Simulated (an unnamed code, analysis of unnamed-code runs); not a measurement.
**V_Ta in LiTaF6 (R-3), charge 0**

Aim: the structure, spin and electronic states of V_Ta in LiTaF6 (R-3) with charge 0. The model is a cell of 64 host atoms with 1 Ta taken out.

Calculated with the unnamed code; plane-wave PAW DFT, PBEsol; relaxation and single points of a defect supercell.

### 1. Set-up

The cell holds 63 atoms: 8 Li, 7 Ta and 48 F. Its edges and angles: a = 11.134 Å, b = 11.134 Å, c = 11.134 Å, α = 60.0°, β = 60.0°, γ = 60.0°. It derives from LiTaF6 (space group R-3). Nearest the centre at fractional (0.500, 0.500, 0.500): F13 at 1.91 Å, F19 at 1.91 Å, F56 at 1.91 Å, F36 at 1.91 Å, F31 at 1.91 Å, F46 at 1.91 Å, Li9 at 3.94 Å, Li17 at 3.94 Å.

The host's dielectric constants go in as inputs: 2.05 for the electrons alone, 6.02 with the ions, from a response run on this crystal (DFPT, PBEsol) at that run's own cell.

The cell's shortest repeat is 11.1 Å.

Spin is on, and the cell's moment is fixed at 1 μB.

### 2. Relaxation, PBEsol

Each atom starts 0.05 Å or so off its site in a random direction: a symmetric start keeps its symmetry, and would miss off-centre moves and Jahn–Teller distortions. Forces are taken at the zone centre alone. The electron count is odd, so at least one spin is unpaired; this run locks the moment at 1 μB.

File q0_M1.relax_smeared/input.yaml:

```yaml
crystal:
  lattice:
    - [5.56337654, 3.21201698, 9.09339948]
    - [-5.56337654, 3.21201698, 9.09339948]
    - [0.0, -6.42403385, 9.09339952]
  atoms:
    - { symbol: Li, position: [0.25, 0.25, 0.25] }
    - { symbol: Ta, position: [0.0, 0.0, 0.0] }
    - { symbol: F, position: [0.37582076, 0.12111146, 0.38199118] }
    - { symbol: F, position: [0.12111146, 0.38199118, 0.37582076] }
    - { symbol: F, position: [0.38199118, 0.37582076, 0.12111146] }
    - { symbol: F, position: [0.12417924, 0.37888854, 0.11800882] }
    - { symbol: F, position: [0.37888854, 0.11800882, 0.12417924] }
    - { symbol: F, position: [0.11800882, 0.12417924, 0.37888854] }
    - { symbol: Li, position: [0.25, 0.25, 0.75] }
    - { symbol: Ta, position: [0.0, 0.0, 0.5] }
    - { symbol: F, position: [0.37582076, 0.12111146, 0.88199118] }
    - { symbol: F, position: [0.12111146, 0.38199118, 0.87582076] }
    - { symbol: F, position: [0.38199118, 0.37582076, 0.62111146] }
    - { symbol: F, position: [0.12417924, 0.37888854, 0.61800882] }
    - { symbol: F, position: [0.37888854, 0.11800882, 0.62417924] }
    - { symbol: F, position: [0.11800882, 0.12417924, 0.87888854] }
    - { symbol: Li, position: [0.25, 0.75, 0.25] }
    - { symbol: Ta, position: [0.0, 0.5, 0.0] }
    - { symbol: F, position: [0.37582076, 0.62111146, 0.38199118] }
    - { symbol: F, position: [0.12111146, 0.88199118, 0.37582076] }
    - { symbol: F, position: [0.38199118, 0.87582076, 0.12111146] }
    - { symbol: F, position: [0.12417924, 0.87888854, 0.11800882] }
    - { symbol: F, position: [0.37888854, 0.61800882, 0.12417924] }
    - { symbol: F, position: [0.11800882, 0.62417924, 0.37888854] }
    - { symbol: Li, position: [0.25, 0.75, 0.75] }
    - { symbol: Ta, position: [0.0, 0.5, 0.5] }
    - { symbol: F, position: [0.37582076, 0.62111146, 0.88199118] }
    - { symbol: F, position: [0.12111146, 0.88199118, 0.87582076] }
    - { symbol: F, position: [0.38199118, 0.87582076, 0.62111146] }
    - { symbol: F, position: [0.12417924, 0.87888854, 0.61800882] }
    - { symbol: F, position: [0.37888854, 0.61800882, 0.62417924] }
    - { symbol: F, position: [0.11800882, 0.62417924, 0.87888854] }
    - { symbol: Li, position: [0.75, 0.25, 0.25] }
    - { symbol: Ta, position: [0.5, 0.0, 0.0] }
    - { symbol: F, position: [0.87582076, 0.12111146, 0.38199118] }
    - { symbol: F, position: [0.62111146, 0.38199118, 0.37582076] }
    - { symbol: F, position: [0.88199118, 0.37582076, 0.12111146] }
    - { symbol: F, position: [0.62417924, 0.37888854, 0.11800882] }
    - { symbol: F, position: [0.87888854, 0.11800882, 0.12417924] }
    - { symbol: F, position: [0.61800882, 0.12417924, 0.37888854] }
    - { symbol: Li, position: [0.75, 0.25, 0.75] }
    - { symbol: Ta, position: [0.5, 0.0, 0.5] }
    - { symbol: F, position: [0.87582076, 0.12111146, 0.88199118] }
    - { symbol: F, position: [0.62111146, 0.38199118, 0.87582076] }
    - { symbol: F, position: [0.88199118, 0.37582076, 0.62111146] }
    - { symbol: F, position: [0.62417924, 0.37888854, 0.61800882] }
    - { symbol: F, position: [0.87888854, 0.11800882, 0.62417924] }
    - { symbol: F, position: [0.61800882, 0.12417924, 0.87888854] }
    - { symbol: Li, position: [0.75, 0.75, 0.25] }
    - { symbol: Ta, position: [0.5, 0.5, 0.0] }
    - { symbol: F, position: [0.87582076, 0.62111146, 0.38199118] }
    - { symbol: F, position: [0.62111146, 0.88199118, 0.37582076] }
    - { symbol: F, position: [0.88199118, 0.87582076, 0.12111146] }
    - { symbol: F, position: [0.62417924, 0.87888854, 0.11800882] }
    - { symbol: F, position: [0.87888854, 0.61800882, 0.12417924] }
    - { symbol: F, position: [0.61800882, 0.62417924, 0.37888854] }
    - { symbol: Li, position: [0.75, 0.75, 0.75] }
    - { symbol: F, position: [0.87582076, 0.62111146, 0.88199118] }
    - { symbol: F, position: [0.62111146, 0.88199118, 0.87582076] }
    - { symbol: F, position: [0.88199118, 0.87582076, 0.62111146] }
    - { symbol: F, position: [0.62417924, 0.87888854, 0.61800882] }
    - { symbol: F, position: [0.87888854, 0.61800882, 0.62417924] }
    - { symbol: F, position: [0.61800882, 0.62417924, 0.87888854] }
  host:
    repeats: [2, 2, 2]
    atoms:
      - { symbol: Li, position: [0.5, 0.5, 0.5] }
      - { symbol: Ta, position: [0.0, 0.0, 0.0] }
      # ... 6 more atoms of the perfect host
basis:
  ecutwfc: 420
  xc_grid: 2
hamiltonian:
  xc: pbesol
kpoints:
  mp_grid: { grid: [1, 1, 1] }
magnetization:
  spin_polarized: true
  initial_magnetization: 1
  spin_locking: { lock_magnetization: hard }
scf:
  occupations: { method: fermi_dirac, width: 0.01 }
  max_iter: 80
output:
  forces: true
  charged_corrections:
    epsilon: 2.05
    static_epsilon: 6.02
    defect_position: [0.5, 0.5, 0.5]
relax:
  f_tol: 0.01
  max_steps: 80
  random_displacement: { amplitude: 0.05, seed: 1158 }
checkpoint:
  write: "../q0_M1.relax_smeared.run"
  compress: false
  write_wavefunctions: true
  write_every: 100000
```

On the command line:

```bash
$ dft run input.yaml --threads 4 --pin off --max-ram 7536MiB --backend cpu --events-out ev --progress --plain --runs-dir out
```

Numbers of over 12 decimals in the logs are rounded to 6 here.

Log:

```text
[... repeated set-up lines and file paths are left out, and long positions are rounded to six places ...]
Engine: dft, aarch64-unknown-linux-gnu
Pseudopotentials: kind: paw
Pseudopotential: Li, paw, valence charge 3, recommended cutoff 420 eV (normal), Li.paw
Pseudopotential: Ta, paw, valence charge 13, recommended cutoff 420 eV (normal), Ta.paw
Pseudopotential: F, paw, valence charge 7, recommended cutoff 420 eV (normal), F.paw
Functional definition: PBEsol
  exchange = pbesol_x
  correlation = pbesol_c
Crystal: 63 atoms, lattice volume = 974.976 Å³
Basis set: ecut = 420 eV, 19063 PW (Γ), exchange–correlation on 150×150×150 points (8 copies of the dense FFT grid, shifted against one another)
Bands: 289, of which v1, the nominal top of the filled ones, is band 226 counted from 1 (225 counted from 0)
Symmetry: 1 space group operations
k-points: 1
Non-local potential: Li, projectors of the file, l = 0: 3, l = 1: 2, l = 2: 1
Non-local potential: Ta, projectors of the file, l = 0: 3, l = 1: 2, l = 2: 2, l = 3: 1
Non-local potential: F, projectors of the file, l = 0: 2, l = 1: 2, l = 2: 1
PAW form: soft (Blöchl's): semilocal exchange-correlation on the pseudo side does not see the compensation charge
PAW frozen core: Ta, regenerated for the run's functional, and the local potential with it (the file was generated under x = pbe(κ = 0.804, μ = 0.219515), c = pbe(β = 0.066725))
PAW frozen core: F, regenerated for the run's functional, and the local potential with it (the file was generated under x = pbe(κ = 0.804, μ = 0.219515), c = pbe(β = 0.066725))
PAW one-centre angular grid: Li, 110 points (default); XC on 64 Gauss nodes
PAW one-centre angular grid: Ta, 590 points (default); XC on 64 Gauss nodes
PAW one-centre angular grid: F, 110 points (default); XC on 64 Gauss nodes
Initial density: superposition of atomic densities (chi_scale 0.1, normalization cell, long waves kept (reshape's long-wave potential 0.88 eV rms))
Starting moments: Σ|m| = 1 μB on 63 of 63 sites
Initial wavefunctions: pseudopotential atomic-orbital guess
Functional: x = pbesol(κ = 0.804, μ = 0.123457), c = pbesol(β = 0.046)
SCF iter   1: F=—  HF=-108726.873492 eV  |F-HF|=—  |Δ(HF+E_count)|=         —  Δρ=4.41e-2 (↑4.02e-2 ↓4.41e-2)  dr2=9.29e1  dr2_m=1.88e0  M=1.000 μB ∫|m|=2.697 μB  β_m=0.30  ethr=3.10e-3  ⟨swp⟩=6.0  Hψ=2104  notcnv=0  defer=18
preconditioner: auto → Resta (q_TF=auto, 2.399 Å⁻¹)  ε∞=5.4  [insulator: Δε(μ)=0.084 eV  Ē_g=9.791 eV  σ=0.010 eV  W_gap=0.97  n_scr=258 (ndim 8)  ℏωp=20.4 eV  f_vac=0.208  D(μ)=3.71/eV (n_scr^D=14)  ε∞_Penn≈5.4]
spin=Collinear: Resta preconditioning applied to the charge; magnetization (m = ρ↑ − ρ↓) channel mixes plain (no charge-response kernel on spin).
SCF iter   2: F=—  HF=-108719.197143 eV  |F-HF|=—  |Δ(HF+E_count)|=    7.68e0  Δρ=2.50e-2 (↑2.20e-2 ↓2.50e-2)  dr2=3.20e1  dr2_m=1.15e0  M=1.000 μB ∫|m|=2.805 μB  β_m=0.47  ethr=3.10e-3  ⟨swp⟩=3.0  Hψ=1026  notcnv=0  defer=92
SCF iter   3: F=—  HF=-108731.238517 eV  |F-HF|=—  |Δ(HF+E_count)|=    1.20e1  Δρ=8.99e-3 (↑8.33e-3 ↓8.99e-3)  dr2=4.36e0  dr2_m=1.91e-1  M=1.000 μB ∫|m|=2.995 μB  β_m=0.67  ethr=3.10e-3  ⟨swp⟩=3.0  Hψ=1124  notcnv=0  defer=106
SCF iter   4: F=—  HF=-108736.931105 eV  |F-HF|=—  |Δ(HF+E_count)|=    5.69e0  Δρ=4.63e-3 (↑4.63e-3 ↓4.35e-3)  dr2=1.30e0  dr2_m=3.42e-2  M=1.000 μB ∫|m|=3.113 μB  β_m=0.83  ethr=9.67e-4  ⟨swp⟩=2.0  Hψ=902  notcnv=0  defer=106
SCF iter   5: F=—  HF=-108737.008849 eV  |F-HF|=—  |Δ(HF+E_count)|=   7.77e-2  Δρ=4.30e-3 (↑4.30e-3 ↓4.25e-3)  dr2=1.59e-1  dr2_m=1.10e-1  M=1.000 μB ∫|m|=3.285 μB  β_m=0.88  ethr=2.88e-4  ⟨swp⟩=4.0  Hψ=1025  notcnv=0  defer=96
SCF iter   6: F=—  HF=-108737.934530 eV  |F-HF|=—  |Δ(HF+E_count)|=         —  Δρ=2.06e-2 (↑2.03e-2 ↓2.06e-2)  dr2=7.43e-1  dr2_m=2.98e0  M=1.000 μB ∫|m|=4.372 μB  β_m=1.00  ethr=3.53e-5  ⟨swp⟩=2.0  Hψ=925  notcnv=0  defer=96  κ⁻¹=5.5e-4(r=4)
SCF iter   7: F=—  HF=-108737.516772 eV  |F-HF|=—  |Δ(HF+E_count)|=   4.18e-1  Δρ=4.76e-3 (↑4.76e-3 ↓4.19e-3)  dr2=1.45e-1  dr2_m=1.35e-1  M=1.000 μB ∫|m|=4.497 μB  β_m=0.88  ethr=1.11e-5  ⟨swp⟩=4.0  Hψ=1363  notcnv=0  defer=96
SCF iter   8: F=—  HF=-108737.507652 eV  |F-HF|=—  |Δ(HF+E_count)|=   9.12e-3  Δρ=2.51e-3 (↑2.37e-3 ↓2.51e-3)  dr2=6.13e-2  dr2_m=2.78e-2  M=1.000 μB ∫|m|=4.543 μB  β_m=0.94  ethr=1.11e-5  ⟨swp⟩=3.5  Hψ=1020  notcnv=0  defer=96
SCF iter   9: F=—  HF=-108737.518772 eV  |F-HF|=—  |Δ(HF+E_count)|=   1.11e-2  Δρ=2.29e-3 (↑2.21e-3 ↓2.29e-3)  dr2=6.97e-2  dr2_m=1.55e-2  M=1.000 μB ∫|m|=4.529 μB  β_m=0.88  ethr=1.11e-5  ⟨swp⟩=4.5  Hψ=1082  notcnv=0  defer=95
SCF iter  10: F=—  HF=-108737.525055 eV  |F-HF|=—  |Δ(HF+E_count)|=   6.28e-3  Δρ=1.52e-3 (↑1.52e-3 ↓1.12e-3)  dr2=1.06e-2  dr2_m=9.15e-3  M=1.000 μB ∫|m|=4.541 μB  β_m=0.94  ethr=1.11e-5  ⟨swp⟩=3.5  Hψ=977  notcnv=0  defer=95
SCF iter  11: F=—  HF=-108737.531456 eV  |F-HF|=—  |Δ(HF+E_count)|=   6.40e-3  Δρ=1.17e-3 (↑1.17e-3 ↓7.26e-4)  dr2=4.28e-3  dr2_m=5.23e-3  M=1.000 μB ∫|m|=4.535 μB  β_m=0.97  ethr=2.34e-6  ⟨swp⟩=5.0  Hψ=1009  notcnv=0  defer=95
SCF iter  12: F=—  HF=-108737.534620 eV  |F-HF|=—  |Δ(HF+E_count)|=   3.16e-3  Δρ=1.00e-3 (↑1.00e-3 ↓6.71e-4)  dr2=4.12e-3  dr2_m=4.03e-3  M=1.000 μB ∫|m|=4.538 μB  β_m=0.99  ethr=9.49e-7  ⟨swp⟩=4.0  Hψ=1000  notcnv=0  defer=96
SCF iter  13: F=—  HF=-108737.537095 eV  |F-HF|=—  |Δ(HF+E_count)|=   2.47e-3  Δρ=8.28e-4 (↑8.28e-4 ↓6.99e-4)  dr2=3.29e-3  dr2_m=3.21e-3  M=1.000 μB ∫|m|=4.535 μB  β_m=0.99  ethr=9.14e-7  ⟨swp⟩=4.5  Hψ=1019  notcnv=0  defer=94
SCF iter  14: F=—  HF=-108737.538710 eV  |F-HF|=—  |Δ(HF+E_count)|=   1.62e-3  Δρ=8.32e-4 (↑8.32e-4 ↓5.53e-4)  dr2=1.92e-3  dr2_m=3.03e-3  M=1.000 μB ∫|m|=4.531 μB  β_m=1.00  ethr=7.29e-7  ⟨swp⟩=2.0  Hψ=920  notcnv=0  defer=94
SCF iter  15: F=—  HF=-108737.540899 eV  |F-HF|=—  |Δ(HF+E_count)|=   2.19e-3  Δρ=7.74e-4 (↑7.74e-4 ↓6.01e-4)  dr2=1.64e-3  dr2_m=3.04e-3  M=1.000 μB ∫|m|=4.530 μB  β_m=1.00  ethr=4.26e-7  ⟨swp⟩=2.5  Hψ=921  notcnv=0  defer=94
SCF iter  16: F=—  HF=-108737.542040 eV  |F-HF|=—  |Δ(HF+E_count)|=   1.14e-3  Δρ=7.08e-4 (↑7.08e-4 ↓5.55e-4)  dr2=1.52e-3  dr2_m=2.56e-3  M=1.000 μB ∫|m|=4.532 μB  β_m=0.24  ethr=3.64e-7  ⟨swp⟩=2.0  Hψ=934  notcnv=0  defer=94
SCF iter  17: F=—  HF=-108737.542750 eV  |F-HF|=—  |Δ(HF+E_count)|=   7.10e-4  Δρ=6.28e-4 (↑6.28e-4 ↓5.29e-4)  dr2=9.44e-4  dr2_m=2.21e-3  M=1.000 μB ∫|m|=4.535 μB  β_m=0.23  ethr=3.37e-7  ⟨swp⟩=2.0  Hψ=912  notcnv=0  defer=94
[...]
relax step  23: F+E_penalty+E_count = -108742.86467524 eV  Δ(F+E_penalty+E_count) = -1.252e-2 eV  max|allowed force component| = 4.964e-2 eV/Å  Δτ_max = 0.1262 Å  (12 SCF iters, dr2 threshold 2.28e-6 eV, accepted)
relax step  24: F+E_penalty+E_count = -108742.87432868 eV  Δ(F+E_penalty+E_count) = -9.653e-3 eV  max|allowed force component| = 3.021e-2 eV/Å  Δτ_max = 0.0754 Å  (10 SCF iters, dr2 threshold 3.25e-7 eV, accepted)
relax step  25: F+E_penalty+E_count = -108742.87323199 eV  Δ(F+E_penalty+E_count) = +1.097e-3 eV  max|allowed force component| = 7.665e-2 eV/Å  Δτ_max = 0.0663 Å  (11 SCF iters, dr2 threshold 1.20e-7 eV, rejected (line search))
relax step  26: F+E_penalty+E_count = -108742.87642186 eV  Δ(F+E_penalty+E_count) = -2.093e-3 eV  max|allowed force component| = 2.055e-2 eV/Å  Δτ_max = 0.0272 Å  (10 SCF iters, accepted)
relax step  27: F+E_penalty+E_count = -108742.87782096 eV  Δ(F+E_penalty+E_count) = -1.399e-3 eV  max|allowed force component| = 1.464e-2 eV/Å  Δτ_max = 0.0312 Å  (8 SCF iters, dr2 threshold 1.56e-7 eV, accepted)
SCF iter   1: F=—  HF=-108742.875963 eV  |F-HF|=—  |Δ(HF+E_count)|=         —  Δρ=1.40e-4 (↑1.40e-4 ↓1.38e-4)  dr2=1.40e-4  dr2_m=1.40e-5  M=1.000 μB ∫|m|=1.073 μB  β_m=0.65  ethr=2.08e-7  ⟨swp⟩=4.0  Hψ=1352  notcnv=0  defer=116
SCF iter   2: F=—  HF=-108742.877909 eV  |F-HF|=—  |Δ(HF+E_count)|=   1.95e-3  Δρ=4.99e-5 (↑4.99e-5 ↓4.91e-5)  dr2=1.94e-5  dr2_m=2.31e-6  M=1.000 μB ∫|m|=1.073 μB  β_m=0.63  ethr=3.11e-8  ⟨swp⟩=2.0  Hψ=1045  notcnv=0  defer=116
SCF iter   3: F=—  HF=-108742.877913 eV  |F-HF|=—  |Δ(HF+E_count)|=   3.99e-6  Δρ=9.94e-6 (↑9.23e-6 ↓9.94e-6)  dr2=1.74e-6  dr2_m=1.14e-7  M=1.000 μB ∫|m|=1.073 μB  β_m=0.65  ethr=4.30e-9  ⟨swp⟩=2.0  Hψ=957  notcnv=0  defer=116
SCF iter   4: F=—  HF=-108742.877913 eV  |F-HF|=—  |Δ(HF+E_count)|=   1.10e-8  Δρ=5.15e-6 (↑3.00e-6 ↓5.15e-6)  dr2=3.90e-7  dr2_m=3.62e-8  M=1.000 μB ∫|m|=1.073 μB  β_m=0.70  ethr=3.86e-10  ⟨swp⟩=2.0  Hψ=957  notcnv=0  defer=116
SCF iter   5: F=—  HF=-108742.877914 eV  |F-HF|=—  |Δ(HF+E_count)|=   9.87e-8  Δρ=1.46e-6 (↑1.18e-6 ↓1.46e-6)  dr2=4.88e-8  dr2_m=1.74e-9  M=1.000 μB ∫|m|=1.073 μB  β_m=0.72  ethr=8.64e-11  ⟨swp⟩=2.0  Hψ=957  notcnv=0  defer=116
iter 6 did not close the SCF: its close was put off for a magnetic moment that had not settled (scf_convergence_deferred on its scf_iter line)
SCF iter   6: F=-108742.877914 eV  HF=-108742.877914 eV  |F-HF|=8.15e-9  |Δ(HF+E_count)|=   1.67e-8  Δρ=1.01e-6 (↑5.35e-7 ↓1.01e-6)  dr2=1.87e-8  dr2_m=1.35e-9  M=1.000 μB ∫|m|=1.073 μB  β_m=0.75  ethr=1.08e-11  ⟨swp⟩=1.0  Hψ=1543  notcnv=0
iter 7 did not close the SCF: its close was put off for a magnetic moment that had not settled (scf_convergence_deferred on its scf_iter line)
SCF iter   7: F=-108742.877914 eV  HF=-108742.877914 eV  |F-HF|=7.31e-9  |Δ(HF+E_count)|=   3.48e-9  Δρ=8.93e-7 (↑1.99e-7 ↓8.93e-7)  dr2=9.63e-9  dr2_m=1.56e-9  M=1.000 μB ∫|m|=1.073 μB  β_m=0.77  ethr=4.14e-12  ⟨swp⟩=1.0  Hψ=1499  notcnv=0
SCF iter   8: F=-108742.877914 eV  HF=-108742.877914 eV  |F-HF|=1.46e-9  |Δ(HF+E_count)|=  1.31e-10  Δρ=2.96e-7 (↑1.55e-7 ↓2.96e-7)  dr2=1.85e-9  dr2_m=1.11e-10  M=1.000 μB ∫|m|=1.073 μB  ethr=2.14e-12  ⟨swp⟩=1.0  Hψ=1329  notcnv=0
SCF 28 converged in 8 iterations: F = -108742.877914 eV  dr2 = 1.85e-9
relax step  28: F+E_penalty+E_count = -108742.87791355 eV  Δ(F+E_penalty+E_count) = -9.259e-5 eV  max|allowed force component| = 4.848e-3 eV/Å  Δτ_max = 0.0034 Å  (8 SCF iters, accepted)
NSCF: frozen V_eff on 1 k-points
the band table was solved once a step of the walk had ended and its energy, with any forces and stress, was formed, with the checks that follow a solve (2223 applications of the Hamiltonian). They found nothing against the state; [...]
SCF converged after 8 iterations
Stability checked in part: among states of this total moment the steps that led to this state did not find it unstable. No probe was made; neither looks for a lower state of another moment (fixed_total_moment; see scf.lower_state_search)
Magnetization: 1.0000 μB (226.0000 up, 225.0000 down)
Absolute magnetization: 1.0747 μB (∫|ρ↑−ρ↓|, with the PAW one-centre terms)
Spin contamination: 0.0014 ħ² per cell (⟨S²⟩ above its minimum at these occupations)
Per-site moments (μB) at R_I (Å): [(3.219588737955228e-7, 0.832621), (-1.4001904211082703e-6, 0.784497), (1.798675674960866e-6, 0.785929), [... 60 left out ...]
Free energy (F): -108742.877914 eV
Harris-Foulkes:  -108742.877914 eV  (|F-HF|=1.46e-9)
Internal energy: -108742.877914 eV  (E = F + TS)
E sigma→0 (E₀):  -108742.877914 eV
Fermi energy:    -0.119644 (↑ 0.904944, ↓ -0.119644) eV
--- Per-component energies (eV) ---
  E_band       = -5926.193240
  E_kinetic    = 12546.140056
  E_local      = -47299.175924  (includes V_loc(G=0)·N_el)
  E_nonlocal   = 3392.942761
  E_hartree    = 17916.916145
  E_xc         = -5340.586769
  E_vxc        = -6352.634207  (∫ρ·V_xc dr)
  E_paw        = -67351.380466  (= ΣΔE_a)
  E_vpaw       = -4047.398011  (= ΣTr[D̂ρ^β])
  E_aug_tail   = 0.098912  (compensation charges beyond the density's cutoff)
  E_ewald      = -22611.365401
  E_core_change = 3.532772  (= ΣΔE_core)
  E_smearing   = -0.000000  (= −TS)
  E_closure    = 0.000000  (closes the sum)
  Σ components = -108742.877914   (vs F -108742.877914, Δ=0.00e0)
--- Forces (eV/Å), atoms counted from 1 ---
  atom   1  Li     0.00002964     0.00001455     0.00004876
  atom   2  Ta     0.00204909     0.00014105     0.00114159
  [... 10 atoms left out ...]
  atom  13  F      0.00047850     0.00100406     0.00119652
  [... 3 atoms left out ...]
  atom  17  Li     0.00033381    -0.00029707     0.00066284
  [... 1 atom left out ...]
  atom  19  F      0.00176659    -0.00028785     0.00091045
  [... 5 atoms left out ...]
  atom  25  Li    -0.00023853    -0.00019169    -0.00198294
  [... 5 atoms left out ...]
  atom  31  F     -0.00091976     0.00004691    -0.00030894
  [... 4 atoms left out ...]
  atom  36  F     -0.00200798    -0.00139550     0.00000380
  [... 4 atoms left out ...]
  atom  41  Li    -0.00116676    -0.00035805     0.00063767
  [... 4 atoms left out ...]
  atom  46  F      0.00007266     0.00090432    -0.00057580
  [... 2 atoms left out ...]
  atom  49  Li    -0.00058670    -0.00113010     0.00047899
  [... 6 atoms left out ...]
  atom  56  F      0.00078691     0.00017821    -0.00023785
  [... 7 atoms left out ...]
  max |Σ_I F_I| component: 1.63e-5 eV/Å
--- Band table (eV) ---
  k-point 0 ↑: bands = ["-67.7184", "-67.6453", "-67.6453", "-67.5994", [... 281 left out ...] "11.9005", "11.9600", "12.1183", "12.5348"]
  k-point 0 ↓: bands = ["-67.7184", "-67.6453", "-67.6453", "-67.5996", [... 281 left out ...] "11.9083", "11.9662", "12.1248", "12.5441"]
--- Relaxed structure (28 steps of the walk, 27 accepted, 0 SCFs on fresh bases) ---
  F+E_penalty+E_count = -108742.87791355 eV   max|allowed force component| = 4.848e-3 eV/Å
  atoms:
    - { symbol: Li, position: [0.250974, 0.249178, 0.249213] }
    - { symbol: Ta, position: [-0.000260, -7.007559754963564e-5, -0.000164] }
    [... 10 atoms left out ...]
    - { symbol: F, position: [0.421743, 0.322376, 0.619500] }
    [... 3 atoms left out ...]
    - { symbol: Li, position: [0.250097, 0.749714, 0.249366] }
    [... 1 atom left out ...]
    - { symbol: F, position: [0.421830, 0.620272, 0.321950] }
    [... 5 atoms left out ...]
    - { symbol: Li, position: [0.246824, 0.757651, 0.757332] }
    [... 5 atoms left out ...]
    - { symbol: F, position: [0.580274, 0.526857, 0.527483] }
    [... 4 atoms left out ...]
    - { symbol: F, position: [0.419186, 0.473065, 0.472250] }
    [... 4 atoms left out ...]
    - { symbol: Li, position: [0.749192, 0.250019, 0.750318] }
    [... 4 atoms left out ...]
    - { symbol: F, position: [0.577246, 0.379479, 0.677965] }
    [... 2 atoms left out ...]
    - { symbol: Li, position: [0.749394, 0.750371, 0.249894] }
    [... 6 atoms left out ...]
    - { symbol: F, position: [0.577938, 0.677437, 0.380480] }
    [... 7 atoms left out ...]
```

It took 11 min on 4 threads of Arm Neoverse V2, shared host; peak memory 2.2 GiB; 40 min of CPU time.

[end of part 1 of 2]

[Logs are printed without paths, hosts, clocks, repeated set-up lines and the standing remarks that a program may print on its own settings, such as how far it seeks lower states.]

[Hosts, paths, dates, database ids (printed as entryN), source tags and the programs' standing remarks are cut or masked in the printed files.]

[A defect's name tells the site on which it was built; relaxed atoms can leave that site.]

[For some hosts the program warned that the k-mesh of the response run may be too coarse for force constants and the static dielectric constant; such warnings are not shown here.]
